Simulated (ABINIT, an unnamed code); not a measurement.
# KBr (Fm-3m): response to strain, field and displacements, part 3 of 3

Wanted: the second derivatives of the energy of KBr (Fm-3m) by strain, field and displacement.

ABINIT 10.8.3; DFT LDA, scalar-relativistic, plane waves, PseudoDojo norm-conserving pseudopotentials.

So far. Step 6 (Zone-centre response): The acoustic modes at Γ come out as far as 0.4 cm⁻¹ from zero, where they should vanish, a small numerical error; the Born charges miss their sum rule by 0.0025 e, which is good. Step 7 (Zone-centre analysis): The rule moves no optical mode by more than 0.1 cm⁻¹. The relaxed cell has a = 6.370 Å (conventional setting).

## Step 8: Sum rules set otherwise (asr 0)

Without the rule the raw error of the acoustic modes shows.

anaddb.abi reads:

```
ddb_filepath "gamma_DDB"
output_file "anaddb.abo"
outdata_prefix "anaddb"
asr 0
chneut 0
enunit 2
eivec 1
nph1l 1
qph1l 0.0 0.0 0.0 1.0
dieflag 3
nph2l 3
qph2l 
    1.0 0.0 0.0 0.0
    0.0 0.0 1.0 0.0
    1.0 1.0 1.0 0.0
elaflag 3
instrflag 1
```

mrgddb.in reads:

```
gamma_DDB
merged
2
dfpt_gammao_DS2_DDB
gso_DDB
```

On the command line:

```
mrgddb < mrgddb.in > mrgddb.log
OMP_NUM_THREADS=1 anaddb anaddb.abi > anaddb.log
```

anaddb.abo, the main output file:

```text
[banners, grids, parts of the stress and lines that vanish by symmetry left out]
-outvars_anaddb: echo values of input variables ----------------------

 Flags :
[...]
Dielectric Tensor and Effective Charges
[...]
Effective charge tensors after
[...]
Phonon wavevector (reduced coordinates) :  0.00000  0.00000  0.00000
 Phonon energies in Hartree :
[...]
Phonon energies in meV     :
-  4.498158E-02  4.498160E-02  4.498164E-02  1.612366E+01  1.612366E+01
-  1.612366E+01
 Phonon frequencies in cm-1    :
-  3.628009E-01  3.628010E-01  3.628014E-01  1.300461E+02  1.300461E+02
-  1.300461E+02
 Phonon frequencies in Thz     :
-  1.087650E-02  1.087650E-02  1.087651E-02  3.898685E+00  3.898685E+00
-  3.898685E+00
 Phonon energies in Kelvin  :
-  5.219896E-01  5.219897E-01  5.219903E-01  1.871074E+02  1.871074E+02
-  1.871074E+02
[...]
-  1  0.00000000E+00  0.00000000E+00 -2.14701863E-03
-     0.00000000E+00  0.00000000E+00  0.00000000E+00
-  2  0.00000000E+00  0.00000000E+00 -2.14706618E-03
-     0.00000000E+00  0.00000000E+00  0.00000000E+00
[...]
-  1  0.00000000E+00 -2.14701863E-03  0.00000000E+00
-     0.00000000E+00  0.00000000E+00  0.00000000E+00
-  2  0.00000000E+00 -2.14706618E-03  0.00000000E+00
-     0.00000000E+00  0.00000000E+00  0.00000000E+00
[...]
-  1  2.14701863E-03  0.00000000E+00  0.00000000E+00
-     0.00000000E+00  0.00000000E+00  0.00000000E+00
-  2  2.14706618E-03  0.00000000E+00  0.00000000E+00
-     0.00000000E+00  0.00000000E+00  0.00000000E+00
[...]
-  1  0.00000000E+00 -2.04670784E-07  3.06938067E-03
-     0.00000000E+00  0.00000000E+00  0.00000000E+00
-  2  0.00000000E+00  1.00146457E-07 -1.50186359E-03
-     0.00000000E+00  0.00000000E+00  0.00000000E+00
[...]
-  1  0.00000000E+00  3.06938067E-03  2.04670739E-07
-     0.00000000E+00  0.00000000E+00  0.00000000E+00
-  2  0.00000000E+00 -1.50186359E-03 -1.00146435E-07
-     0.00000000E+00  0.00000000E+00  0.00000000E+00
[...]
-  1  3.06938068E-03  0.00000000E+00  0.00000000E+00
-     0.00000000E+00  0.00000000E+00  0.00000000E+00
-  2 -1.50186359E-03  0.00000000E+00  0.00000000E+00
-     0.00000000E+00  0.00000000E+00  0.00000000E+00
[...]
-     1         -0.000000     0.000000     0.001795     0.001795
-     2         -0.000000     0.001795    -0.000000     0.001795
-     3         -0.001795    -0.000000    -0.000000     0.001795
-     4          0.000023    -0.000098     1.474921     1.474921
-     5          0.000001     1.474921     0.000098     1.474921
-     6          1.474921    -0.000001    -0.000023     1.474921
[...]
-   1     Real    0.0000E+00  0.0000E+00  2.9713E-11  0.0000E+00  0.0000E+00  0.0000E+00  2.9713E-11
[...]
-   2     Real    0.0000E+00  2.9713E-11  0.0000E+00  0.0000E+00  0.0000E+00  0.0000E+00  2.9713E-11
[...]
-   3     Real    2.9713E-11  0.0000E+00  0.0000E+00  0.0000E+00  0.0000E+00  0.0000E+00  2.9713E-11
[...]
-   4     Real    0.0000E+00  1.1295E-13  2.5401E-05 -2.6925E-14  4.0378E-10 -1.6938E-09  2.5401E-05
[...]
-   5     Real    0.0000E+00  2.5401E-05  1.1295E-13  2.3282E-11  0.0000E+00  1.6938E-09  2.5401E-05
[...]
-   6     Real    2.5401E-05  0.0000E+00  0.0000E+00 -2.3255E-11 -4.0378E-10  0.0000E+00  2.5401E-05
[...]
Phonon at Gamma, with non-analyticity in the
[...]
Phonon energies in Hartree :
[...]
Phonon energies in meV     :
-  4.498158E-02  4.498160E-02  4.641175E-02  1.612366E+01  1.612366E+01
-  2.135266E+01
 Phonon frequencies in cm-1    :
-  3.628009E-01  3.628010E-01  3.743360E-01  1.300461E+02  1.300461E+02
-  1.722208E+02
 Phonon frequencies in Thz     :
-  1.087650E-02  1.087650E-02  1.122231E-02  3.898685E+00  3.898685E+00
-  5.163050E+00
 Phonon energies in Kelvin  :
-  5.219896E-01  5.219897E-01  5.385860E-01  1.871074E+02  1.871074E+02
-  2.477873E+02
[...]
-  1  0.00000000E+00  0.00000000E+00  2.14701863E-03
-     0.00000000E+00  0.00000000E+00  0.00000000E+00
-  2  0.00000000E+00  0.00000000E+00  2.14706618E-03
-     0.00000000E+00  0.00000000E+00  0.00000000E+00
[...]
Phonon at Gamma, with non-analyticity in the
[...]
Phonon energies in Hartree :
[...]
Phonon energies in meV     :
-  4.498160E-02  4.498164E-02  4.641169E-02  1.612366E+01  1.612366E+01
-  2.135266E+01
 Phonon frequencies in cm-1    :
-  3.628010E-01  3.628014E-01  3.743356E-01  1.300461E+02  1.300461E+02
-  1.722208E+02
 Phonon frequencies in Thz     :
-  1.087650E-02  1.087651E-02  1.122230E-02  3.898685E+00  3.898685E+00
-  5.163050E+00
 Phonon energies in Kelvin  :
-  5.219897E-01  5.219903E-01  5.385853E-01  1.871074E+02  1.871074E+02
-  2.477873E+02
[...]
Phonon at Gamma, with non-analyticity in the
[...]
Phonon energies in Hartree :
[...]
Phonon energies in meV     :
-  4.498159E-02  4.498162E-02  4.641172E-02  1.612366E+01  1.612366E+01
-  2.135266E+01
 Phonon frequencies in cm-1    :
-  3.628010E-01  3.628013E-01  3.743358E-01  1.300461E+02  1.300461E+02
-  1.722208E+02
 Phonon frequencies in Thz     :
-  1.087650E-02  1.087651E-02  1.122230E-02  3.898685E+00  3.898685E+00
-  5.163050E+00
 Phonon energies in Kelvin  :
-  5.219896E-01  5.219901E-01  5.385856E-01  1.871074E+02  1.871074E+02
-  2.477873E+02
[...]
-  1  1.74013503E-03 -1.05377934E-03 -6.86416919E-04
-     0.00000000E+00  0.00000000E+00  0.00000000E+00
-  2  1.74017359E-03 -1.05380266E-03 -6.86432102E-04
-     0.00000000E+00  0.00000000E+00  0.00000000E+00
[...]
-  1  1.24043539E-03  1.24039686E-03  1.24038402E-03
-     0.00000000E+00  0.00000000E+00  0.00000000E+00
-  2  1.23923599E-03  1.23919747E-03  1.23918463E-03
-     0.00000000E+00  0.00000000E+00  0.00000000E+00
[...]
-  1  3.38936219E-04  1.98097151E-03 -2.31990773E-03
-     0.00000000E+00  0.00000000E+00  0.00000000E+00
-  2 -1.65843218E-04 -9.69299445E-04  1.13514266E-03
-     0.00000000E+00  0.00000000E+00  0.00000000E+00
[...]
-  1  2.48311378E-03 -1.53508427E-03 -9.48029516E-04
-     0.00000000E+00  0.00000000E+00  0.00000000E+00
-  2 -1.21500022E-03  7.51124549E-04  4.63875669E-04
-     0.00000000E+00  0.00000000E+00  0.00000000E+00
[...]
Direction                     Dielectric constant
[...]
Elastic Tensor (clamped ion) (unit:10^2GP):
[...]
Elastic Tensor (relaxed ion) (unit:10^2GP):
[...]
0.0000000  -0.0000000  -0.0000000   0.0000000  19.1840460  -0.0000001
   0.0000000   0.0000000   0.0000000  -0.0000001  -0.0000001  19.1840479
-
```

Hardware: 1 thread of Arm Neoverse N1, shared host.

This step gave:

```yaml
mean_static_dielectric_constant: 4.851
```

Zone-centre frequencies as printed; negative means imaginary. Modes:

```tsv
mode	frequency (cm⁻¹)
1	0.36
2	0.36
3	0.36
4	130.1
5	130.1
6	130.1
```

## Step 9: Finite strains in the unnamed code

Finite strains of the cell give the same constants by another road.

This step: DFT LDA, scalar-relativistic, plane waves, PseudoDojo norm-conserving pseudopotentials (unnamed code).

input.yaml reads:

```yaml
crystal:
  lattice:
    - [-3.1849860868, 0.0, 3.1849860868]
    - [0.0, 3.1849860868, 3.1849860868]
    - [-3.1849860868, 3.1849860868, 0.0]
  atoms:
    - { symbol: K, position: [0.0, 0.0, 0.0] }
    - { symbol: Br, position: [0.5, 0.5, 0.5] }
kpoints:
  mp_grid: { grid: [6, 6, 6] }
hamiltonian:
  xc: lda
  pseudopotentials: { kind: nc, accuracy: standard }
scf:
  occupations: { method: fixed }
output:
  forces: true
  stress: true
  eigenvalues: true
basis:
  ecutwfc: 870.764
elastic:
  mode: relaxed_ion
```

On the command line:

```
dft run input.yaml --threads 2 --pin off --max-ram 4096MiB --backend cpu --events-out ev --progress --plain --runs-dir out
```

Log:

```text
Warning: basis.ecutwfc = 870.764 eV is below the records' recommended 979.609905 eV, and the density's cutoff is lower with it unless basis.ecutrho_ratio is high enough to keep the records' density cutoff: compare with a run at a higher cutoff
Engine: dft, aarch64-unknown-linux-gnu
Pseudopotentials: kind: nc
Pseudopotential: K, nc, valence charge 9, recommended cutoff 979.609905 eV (normal), K.nc.paw (PseudoDojo's, or run here from an input of PseudoDojo's; its table is named by hamiltonian.pseudopotentials.accuracy)
Pseudopotential: Br, nc, valence charge 7, recommended cutoff 598.650497 eV (normal), Br.nc.paw (PseudoDojo's, or run here from an input of PseudoDojo's; its table is named by hamiltonian.pseudopotentials.accuracy)
Functional definition: SPW92
  exchange = slater_x
  correlation = pw_c
Crystal: 2 atoms, lattice volume = 64.618 Å³
Basis set: ecut = 870.764 eV, 3719 PW (Γ)
Bands: 12, of which v1, the nominal top of the filled ones, is band 8 counted from 1 (7 counted from 0)
Symmetry: 48 space group operations
Space group: Fm-3m (ITA 225), of the structure as read, at distance tolerance 4.0e-5 Å
k-points: 16 of 216
Non-local potential: K, projectors of the file, l = 0: 2, l = 1: 2, l = 2: 2
Non-local potential: Br, projectors of the file, l = 0: 2, l = 1: 2, l = 2: 2
Initial density: superposition of atomic densities (chi_scale 0.1, normalization cell, long waves kept (reshape's long-wave potential 0.00 eV rms))
Initial wavefunctions: pseudopotential atomic-orbital guess
Functional: x = slater, c = lda
SCF iter   1: F=—  HF=-1247.904197 eV  |F-HF|=—  |Δ(HF+E_count)|=         —  Δρ=3.86e-2  dr2=1.57e0  ethr=3.10e-3  ⟨swp⟩=6.4  Hψ=1259  notcnv=0  defer=29
preconditioner: auto → none  [insulator: Δε(μ)=3.460 eV  Ē_g=14.761 eV  n_scr=14 (ndim 8)  ℏωp=17.3 eV  f_vac=0.000  ε∞_Penn≈2.4]
SCF iter   2: F=—  HF=-1247.206443 eV  |F-HF|=—  |Δ(HF+E_count)|=   6.98e-1  Δρ=8.57e-3  dr2=6.87e-2  ethr=3.10e-3  ⟨swp⟩=3.9  Hψ=592  notcnv=0  defer=29
SCF iter   3: F=—  HF=-1247.187337 eV  |F-HF|=—  |Δ(HF+E_count)|=   1.91e-2  Δρ=3.78e-3  dr2=8.67e-3  ethr=4.29e-4  ⟨swp⟩=3.1  Hψ=317  notcnv=0  defer=32
SCF iter   4: F=—  HF=-1247.186025 eV  |F-HF|=—  |Δ(HF+E_count)|=   1.31e-3  Δρ=9.75e-4  dr2=9.38e-4  ethr=5.42e-5  ⟨swp⟩=3.0  Hψ=246  notcnv=0  defer=30
SCF iter   5: F=—  HF=-1247.185919 eV  |F-HF|=—  |Δ(HF+E_count)|=   1.06e-4  Δρ=1.12e-4  dr2=1.06e-5  ethr=5.86e-6  ⟨swp⟩=3.9  Hψ=356  notcnv=0  defer=30
SCF iter   6: F=—  HF=-1247.185929 eV  |F-HF|=—  |Δ(HF+E_count)|=   9.94e-6  Δρ=1.62e-5  dr2=2.30e-7  ethr=6.61e-8  ⟨swp⟩=2.5  Hψ=302  notcnv=0  defer=30
SCF iter   7: F=—  HF=-1247.185966 eV  |F-HF|=—  |Δ(HF+E_count)|=   3.75e-5  Δρ=1.48e-6  dr2=8.42e-10  ethr=1.44e-9  ⟨swp⟩=2.2  Hψ=319  notcnv=0  defer=27
SCF iter   8: F=—  HF=-1247.185966 eV  |F-HF|=—  |Δ(HF+E_count)|=   1.19e-9  Δρ=2.75e-7  dr2=4.05e-11  ethr=5.26e-12  ⟨swp⟩=3.1  Hψ=377  notcnv=0  defer=27
SCF iter   9: F=—  HF=-1247.185966 eV  |F-HF|=—  |Δ(HF+E_count)|=  1.59e-11  Δρ=2.07e-8  dr2=4.73e-13  ethr=2.53e-13 (applied; sched 1.00e-12)  ⟨swp⟩=2.0  Hψ=292  notcnv=0  defer=27
SCF iter  10: F=-1247.185966 eV  HF=-1247.185966 eV  |F-HF|=2.27e-13  |Δ(HF+E_count)|=  2.27e-13  Δρ=3.56e-9  dr2=1.82e-14  ethr=1.00e-12  ⟨swp⟩=11.0  Hψ=1513  notcnv=0
SCF 1 converged in 10 iterations: F = -1247.185966 eV  dr2 = 1.82e-14
Crystal: 2 atoms, lattice volume = 64.359 Å³
Symmetry: 16 space group operations
k-points: 30 of 216
Initial density: handed on by an earlier stage of this run
Initial wavefunctions: those handed on with the density
[...]
preconditioner: auto → none  [insulator: Δε(μ)=4.333 eV  Ē_g=14.699 eV  n_scr=14 (ndim 8)  ℏωp=17.3 eV  f_vac=0.030  ε∞_Penn≈2.4]
[...]
SCF 2 converged in 7 iterations: F = -1247.185800 eV  dr2 = 3.19e-14
Crystal: 2 atoms, lattice volume = 64.876 Å³
Basis set: ecut = 870.764 eV, 3751 PW (Γ)
[...]
preconditioner: auto → none  [insulator: Δε(μ)=4.311 eV  Ē_g=14.682 eV  n_scr=14 (ndim 8)  ℏωp=17.2 eV  f_vac=0.031  ε∞_Penn≈2.4]
[...]
SCF 3 converged in 5 iterations: F = -1247.185815 eV  dr2 = 7.77e-14
Crystal: 2 atoms, lattice volume = 64.747 Å³
Basis set: ecut = 870.764 eV, 3735 PW (Γ)
[...]
preconditioner: auto → none  [insulator: Δε(μ)=4.318 eV  Ē_g=14.686 eV  n_scr=14 (ndim 8)  ℏωp=17.3 eV  f_vac=0.031  ε∞_Penn≈2.4]
[...]
SCF 4 converged in 3 iterations: F = -1247.185933 eV  dr2 = 1.68e-14
Crystal: 2 atoms, lattice volume = 64.489 Å³
[...]
preconditioner: auto → none  [insulator: Δε(μ)=4.329 eV  Ē_g=14.697 eV  n_scr=14 (ndim 8)  ℏωp=17.3 eV  f_vac=0.030  ε∞_Penn≈2.4]
[...]
SCF 5 converged in 4 iterations: F = -1247.185923 eV  dr2 = 6.37e-15
Symmetry: 8 space group operations
k-points: 46 of 216
[...]
preconditioner: auto → none  [insulator: Δε(μ)=4.319 eV  Ē_g=14.690 eV  n_scr=14 (ndim 8)  ℏωp=17.3 eV  f_vac=0.030  ε∞_Penn≈2.4]
[...]
SCF 6 converged in 7 iterations: F = -1247.185950 eV  dr2 = 3.10e-14
[...]
SCF iter   1: F=—  HF=-1247.185950 eV  |F-HF|=—  |Δ(HF+E_count)|=         —  Δρ=1.63e-6  dr2=1.61e-10  ethr=1.05e-12  ⟨swp⟩=4.5  Hψ=4098  notcnv=0  defer=62
preconditioner: auto → none  [insulator: Δε(μ)=4.320 eV  Ē_g=14.690 eV  n_scr=14 (ndim 8)  ℏωp=17.3 eV  f_vac=0.030  ε∞_Penn≈2.4]
SCF iter   2: F=—  HF=-1247.185950 eV  |F-HF|=—  |Δ(HF+E_count)|=  3.02e-10  Δρ=8.15e-7  dr2=3.40e-11  ethr=1.01e-12  ⟨swp⟩=1.5  Hψ=662  notcnv=0  defer=62
SCF iter   3: F=—  HF=-1247.185950 eV  |F-HF|=—  |Δ(HF+E_count)|=  1.06e-10  Δρ=7.80e-8  dr2=8.68e-13  ethr=2.13e-13 (applied; sched 1.00e-12)  ⟨swp⟩=1.0  Hψ=560  notcnv=0  defer=62
SCF iter   4: F=-1247.185950 eV  HF=-1247.185950 eV  |F-HF|=4.55e-13  |Δ(HF+E_count)|=  4.55e-13  Δρ=1.00e-8  dr2=5.60e-14  ethr=1.00e-12  ⟨swp⟩=6.5  Hψ=2400  notcnv=0
SCF 7 converged in 4 iterations: F = -1247.185950 eV  dr2 = 5.60e-14
Basis set: ecut = 870.764 eV, 3727 PW (Γ)
SCF iter   1: F=—  HF=-1247.185962 eV  |F-HF|=—  |Δ(HF+E_count)|=         —  Δρ=6.46e-7  dr2=1.33e-11  ethr=1.00e-12  ⟨swp⟩=7.6  Hψ=3995  notcnv=0  defer=58
preconditioner: auto → none  [insulator: Δε(μ)=4.322 eV  Ē_g=14.691 eV  n_scr=14 (ndim 8)  ℏωp=17.3 eV  f_vac=0.030  ε∞_Penn≈2.4]
SCF iter   2: F=—  HF=-1247.185962 eV  |F-HF|=—  |Δ(HF+E_count)|=  3.09e-11  Δρ=3.24e-7  dr2=3.30e-12  ethr=8.34e-14 (applied; sched 1.00e-12)  ⟨swp⟩=1.4  Hψ=1000  notcnv=0  defer=59
SCF iter   3: F=-1247.185962 eV  HF=-1247.185962 eV  |F-HF|=4.55e-13  |Δ(HF+E_count)|=  1.05e-11  Δρ=1.08e-8  dr2=8.03e-14  ethr=1.00e-12  ⟨swp⟩=5.1  Hψ=2652  notcnv=0
SCF 8 converged in 3 iterations: F = -1247.185962 eV  dr2 = 8.03e-14
SCF iter   1: F=—  HF=-1247.185962 eV  |F-HF|=—  |Δ(HF+E_count)|=         —  Δρ=6.44e-7  dr2=1.32e-11  ethr=1.00e-12  ⟨swp⟩=7.7  Hψ=4235  notcnv=0  defer=62
preconditioner: auto → none  [insulator: Δε(μ)=4.322 eV  Ē_g=14.690 eV  n_scr=14 (ndim 8)  ℏωp=17.3 eV  f_vac=0.030  ε∞_Penn≈2.4]
SCF iter   2: F=—  HF=-1247.185962 eV  |F-HF|=—  |Δ(HF+E_count)|=  3.14e-11  Δρ=3.23e-7  dr2=3.29e-12  ethr=8.28e-14 (applied; sched 1.00e-12)  ⟨swp⟩=1.5  Hψ=976  notcnv=0  defer=62
SCF iter   3: F=-1247.185962 eV  HF=-1247.185962 eV  |F-HF|=2.27e-13  |Δ(HF+E_count)|=  1.05e-11  Δρ=5.58e-9  dr2=1.09e-14  ethr=1.00e-12  ⟨swp⟩=5.2  Hψ=2642  notcnv=0
SCF 9 converged in 3 iterations: F = -1247.185962 eV  dr2 = 1.09e-14
SCF converged after 10 iterations
Free energy (F): -1247.185966 eV
Harris-Foulkes:  -1247.185966 eV  (|F-HF|=2.27e-13)
Internal energy: -1247.185966 eV  (E = F + TS)
E sigma→0 (E₀):  -1247.185966 eV
Fermi energy:    1.613693 eV
--- Per-component energies (eV) ---
  E_band       = -123.136957
  E_kinetic    = 400.240842
  E_local      = -932.243343  (includes V_loc(G=0)·N_el)
  E_nonlocal   = 179.553702
  E_hartree    = 245.366437
  E_xc         = -311.229248
  E_vxc        = -261.421033  (∫ρ·V_xc dr)
  E_ewald      = -828.874356
  E_smearing   = -0.000000  (= −TS)
  E_closure    = 0.000000  (closes the sum)
  Σ components = -1247.185966   (vs F -1247.185966, Δ=0.00e0)
--- Forces (eV/Å), atoms counted from 1 ---
  atom   1  K      0.00000000     0.00000000     0.00000000
  atom   2  Br    -0.00000000    -0.00000000    -0.00000000
  max |Σ_I F_I| component: 1.60e-29 eV/Å
--- Stress (GPa, compression-positive) ---
        0.001500       0.000000      -0.000000
        0.000000       0.001500      -0.000000
        0.000000      -0.000000       0.001500
  P = ⅓ Tr σ = 0.0015 GPa (0.015 kbar)
--- Band table (eV; the first three rows and the last of 16) ---
  k-point 0: bands = [... 4 lower, -9.3277, 1.6137, 1.6137, 1.6137, 5.9383, 8.9681, 8.9681, 8.9681]
  k-point 1: bands = [... 4 lower, -9.2501, 1.1405, 1.4910, 1.4910, 6.6883, 8.8356, 9.3310, 9.3310]
  k-point 2: bands = [... 4 lower, -9.1053, 0.4270, 1.2650, 1.2650, 7.7637, 9.3011, 10.3022, 10.3022]
  k-point 15: bands = [... 4 lower, -9.2586, 0.7685, 1.0071, 1.0742, 7.8912, 9.6613, 9.8757, 11.0078]
--- Elastic constants: 2 strain directions × 4 members + reference (group order 48) ---
  dense FFT box of the reference and of every strained cell: 45×45×45
  strains applied: 11, 23; error gains: componentwise 1.00 (the most a stress slope's error grows in a printed constant), spectral 1.73 (1 for all six strains in a standard setting)
  C = ∂σ_k/∂η_j (tension-positive GPa; Voigt order 11 22 33 23 13 12):
        50.350      5.263      5.263     -0.000      0.000     -0.000
         5.263     50.350      5.263      0.000      0.000     -0.000
         5.263      5.263     50.350     -0.000      0.000     -0.000
        -0.000     -0.000     -0.000      5.060     -0.000     -0.000
        -0.000     -0.000      0.000      0.000      5.060     -0.000
        -0.000      0.000     -0.000     -0.000     -0.000      5.060
  reference stress σ⁰ (GPa):     -0.001     -0.001     -0.001      0.000     -0.000     -0.000
  C* (energy form; C + prestress term) asymmetry max|C*_kj − C*_jk| = 1.776e-15 GPa — a small one proves nothing (zero by symmetry where the batch's group is 432, −43m or m−3m); a large one is finite-difference/SCF noise where every solve meets its electron count
  moduli (Voigt/Reuss/Hill, GPa): K = 20.29/20.29/20.29   G = 12.05/7.34/9.69   E = 25.09   ν = 0.294
  mechanically stable: yes (min eigenvalue of sym C = 5.06 GPa)
  strain η (Voigt 11):  stress-route row diagonal C_11 = 50.35 GPa, energy-path curvature d²(F+E_count+ΔE)/dδ²/Ω₀ = 50.34 GPa
    cells at ±δ against ±2δ: C11 50.35 and 50.37 GPa, apart by 0.03 % of the column's largest entry
         δ    σ_11 (GPa)             F (eV)   n_scf  n_hpsi   n_pw
    -4.000e-3      -0.2087       -1247.1858000       7    7537   3796   relax 0 steps, max|allowed force component| 1.19e-29 eV/Å
    -2.000e-3      -0.1037       -1247.1859231       4    5811   3812   relax 0 steps, max|allowed force component| 1.48e-31 eV/Å
     2.000e-3       0.0978       -1247.1859332       3    5647   3812   relax 0 steps, max|allowed force component| 3.45e-31 eV/Å
     4.000e-3       0.1942       -1247.1858147       5    6260   3812   relax 0 steps, max|allowed force component| 9.66e-30 eV/Å
  strain η (Voigt 23):  stress-route row diagonal C_44 = 5.06 GPa, energy-path curvature d²(F+E_count+ΔE)/dδ²/Ω₀ = 5.04 GPa
    cells at ±δ against ±2δ: C44 5.06 and 5.07 GPa, apart by 0.15 % of the column's largest entry
         δ    σ_23 (GPa)             F (eV)   n_scf  n_hpsi   n_pw
    -4.000e-3      -0.0203       -1247.1859503       7   11618   3812   relax 0 steps, max|allowed force component| 3.16e-30 eV/Å
    -2.000e-3      -0.0101       -1247.1859621       3    8737   3812   relax 0 steps, max|allowed force component| 3.16e-30 eV/Å
     2.000e-3       0.0101       -1247.1859621       3    8533   3812   relax 0 steps, max|allowed force component| 1.48e-29 eV/Å
     4.000e-3       0.0203       -1247.1859503       4    8602   3812   relax 0 steps, max|allowed force component| 1.04e-29 eV/Å
```

The job ended after 28 s (2 threads; peak memory 0.37 GiB).

Read from the output:

- pressure: 0.001500 GPa

The Voigt bulk modulus by finite strains is 20.29 GPa.

## Step 10: Side by side

The two runs side by side. Further quantities:

```tsv
quantity	ABINIT	unnamed code
C11 (GPa)	50.49	50.35
C12 (GPa)	5.42	5.26
C13 (GPa)	5.42	5.26
C22 (GPa)	50.49	50.35
C23 (GPa)	5.42	5.26
C33 (GPa)	50.49	50.35
C44 (GPa)	5.21	5.06
C55 (GPa)	5.21	5.06
C66 (GPa)	5.21	5.06
```

## Step 11: Outcome

```json
{
 "space group after relaxation": "Fm-3m",
 "volume per atom": "32.3 Å³",
 "highest optical zone-centre mode (no LO-TO term)": "130.1 cm⁻¹",
 "highest mode moved by the LO-TO term": "172.2 cm⁻¹",
 "mean high-frequency dielectric constant": "2.77",
 "largest Born charge in size (third of the trace)": "1.10 e",
 "mean static dielectric constant": "4.85",
 "C11, C33, C44, C12 (relaxed ions)": "50.49, 50.49, 5.21, 5.42 GPa",
 "imaginary optical modes at the zone centre (no q mesh in this session)": "none"
}
```

**Reading.** KBr (Fm-3m) has a bulk modulus of 20.44 GPa (Voigt mean, relaxed ions). With an inversion centre the piezoelectric tensor vanishes by symmetry. At the LDA level the optical modes of KBr (Fm-3m) at the zone centre (no LO-TO term) lie at 130 cm⁻¹. Along the directions run, the highest mode that the macroscopic field moves lies at 172 cm⁻¹. Lattice motion raises the mean dielectric constant from 2.766 to 4.853. Clamped and relaxed constants agree within 0.5 GPa. Strain response and finite strains agree within 0.3 % of the largest constant. The Born charge of Br is -1.104 e against a formal charge of -1, somewhat above it. The Lyddane-Sachs-Teller relation holds: (ωLO/ωTO)² is 1.75 and ε₀/ε∞ is 1.75. These are harmonic frequencies at zero temperature: anharmonic shifts and linewidths and thermal expansion are left out. The unnamed code warns that the cutoff lies 11 % under the one recommended for these files. The relaxed cell is 10 % smaller in volume than the measured one, and all results belong to that cell.

[Host names and launcher messages were left out of these logs when they were recorded.]

[Logs are printed without paths, hosts, clocks, repeated set-up lines and the standing remarks that a program may print on its own settings, such as how far it seeks lower states.]

[Hosts, paths, dates, database ids (printed as entryN), source tags and the programs' standing remarks are cut or masked in the printed files.]
